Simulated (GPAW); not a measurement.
## KI (Pm-3m): changed settings of a GW run in GPAW

Aim: change inputs of a GW run on KI (Pm-3m) and see what moves.

Main program and level: GPAW 26.7.0; LDA and many-body steps on it, plane waves.

This is a report of a sequence of runs, with most program output left out.

**1. Starting point**

It takes space group Pm-3m (No. 221, cubic). Conventional cell: a = 4.291 Å, b = 4.291 Å, c = 4.291 Å, α = 90.00°, β = 90.00°, γ = 90.00°. K has 8 I at 3.72 Å nearest. Nearest to I lie 8 K at 3.72 Å. Farther neighbours and most contacts between anions are not listed.

As a file:

```cif
data_structure
_symmetry_space_group_name_H-M 'P 1'
_symmetry_Int_Tables_number 1
_cell_length_a 4.2912
_cell_length_b 4.2912
_cell_length_c 4.2912
_cell_angle_alpha 90.000
_cell_angle_beta 90.000
_cell_angle_gamma 90.000
_cell_volume 79.02
loop_
_atom_site_label
_atom_site_type_symbol
_atom_site_fract_x
_atom_site_fract_y
_atom_site_fract_z
_atom_site_occupancy
K1 K 0.00000 0.00000 0.00000 1
I2 I 0.50000 0.50000 0.50000 1
```

The cell and positions are those that the Materials Project relaxed with its own functionals (PBE, PBE+U or r2SCAN), kept fixed. This is not the form that KI usually takes at ambient conditions. Spin-orbit coupling is left out unless a step names it.

**2. Base**

This step: GPAW 26.7.0; G0W0 on LDA, plane waves, PAW.

G0W0 replaces the xc potential by the self-energy, built once from these orbitals. Only a window of levels is corrected, while the sums run over the empty bands that the input names.

The input, run.py:

```python
import json
import numpy as np
from gpaw.mpi import world
from gpaw.response.g0w0 import G0W0

gw = G0W0('full.gpw',
    filename='gw',
    kpts=[0, 7],
    bands=(6, 10),
    ecut=48,
    nbands=59,
    integrate_gamma='WS',
    ppa=True)
gw.calculate()
res = {mode: {k: v for k, v in r.items() if k != 'sigma_eskwn'}
       for mode, r in gw.all_results.items()}

if world.rank == 0:
    with open('result.json', 'w') as f:
        json.dump(res, f, default=lambda x: x.tolist())
```

Command:

```
$ mpirun -n 4 gpaw python run.py
```

Wall time 15 s (4 MPI ranks of Arm Neoverse V1, shared host); peak memory 1.1 GiB; 60 s of CPU time.

This step gave:

```
G0W0 gap on the points computed              : 4.719 eV
least direct G0W0 gap on the computed points : 5.173 eV
Z at the valence top                         : 0.8191
Z at the conduction bottom                   : 0.8507
starting gap on the mesh                     : 2.996 eV
k of the valence top                         : 0.5, 0.5, 0
k of the conduction bottom                   : 0, 0, 0
```

The gap on the mesh goes from 3.00 eV to 4.72 eV, a correction of +1.72 eV.

**3. Treatment of q = 0**

run.py, as its differences from that of step 2:

```diff
@@ -9,5 +9,5 @@
     bands=(6, 10),
-    ecut=48,
-    nbands=59,
-    integrate_gamma='WS',
+    ecut=64,
+    nbands=91,
+    integrate_gamma='reciprocal',
     ppa=True)
```

Command:

```
$ mpirun -n 4 gpaw python run.py
```

Wall time 21 s (4 MPI ranks); peak memory 1.1 GiB.

This step gave:

* G0W0 gap on the points computed: 4.897 eV
* least direct G0W0 gap on the computed points: 5.343 eV
* Z at the valence top: 0.8175
* Z at the conduction bottom: 0.8516
* starting gap on the mesh: 2.996 eV
* k of the valence top: 0.5, 0.5, 0
* k of the conduction bottom: 0, 0, 0

Against G0W0 in GPAW (4×4×4 mesh, 59 bands, screening to 48 eV, Godby-Needs plasmon pole), the gap moves by +0.178 eV.

**4. Response cutoff of 2 eV**

run.py, as its differences from that of step 3:

```diff
@@ -9,5 +9,5 @@
     bands=(6, 10),
-    ecut=64,
-    nbands=91,
-    integrate_gamma='reciprocal',
+    ecut=2,
+    nbands=28,
+    integrate_gamma='WS',
     ppa=True)
```

Command:

```
$ mpirun -n 4 gpaw python run.py
```

Wall time 15 s (4 MPI ranks); peak memory 0.94 GiB.

The run stopped with an error after 15 s.

The program's words: ValueError: zero-size array to reduction operation maximum which has no identity

The fault put into this input: response cutoff of 2 eV.

**5. Side by side**

Times are wall times on 4 MPI ranks of Arm Neoverse V1, shared host, good to a factor of about two.

```
               run   mesh  bands  screening cutoff (eV)  DFT gap (eV)  gap on the mesh (eV)  direct (eV)  time
              base  4×4×4     59                     48         2.996                 4.719        5.173  15 s
treatment of q = 0  4×4×4     91                     64         2.996                 4.897        5.343  21 s
```

**6. Outcome**

| Item | Value |
| --- | --- |
| base | 4.719 eV |
| treatment of q = 0 | 4.897 eV |
| known limits | not at the basis limit; no spin-orbit coupling |

What this shows: Treatment of q = 0: +0.178 eV against base (keys changed: ecut_chi, nbands and integrate_gamma; the shift is their joint effect). Bands and cutoff are finite, so the gap is not at the basis limit. The miss can reach some tenths of an eV and take either sign; the mesh is an error of its own. These stock PAW sets were not made for GW; the filled d or f shell of I lies in the frozen core, which bears on start and correction. In the G0W0 runs levels were corrected at 2 k points alone, so a gap called «on the mesh» is the least over those, and an edge elsewhere would be missed. The many-body steps are scalar-relativistic: spin-orbit coupling is not in them.

[Paths, hosts, dates, memory and timing lines, banners, echoed tables and standing remarks are left out of the program output.]

[Logs are printed without paths, hosts, clocks, repeated set-up lines and the standing remarks that a program may print on its own settings, such as how far it seeks lower states.]

[Runs of the session that timed out or met a known fault of the program may be left out.]

[Hosts, paths, dates, database ids (printed as entryN), source tags and the programs' standing remarks are cut or masked in the printed files.]
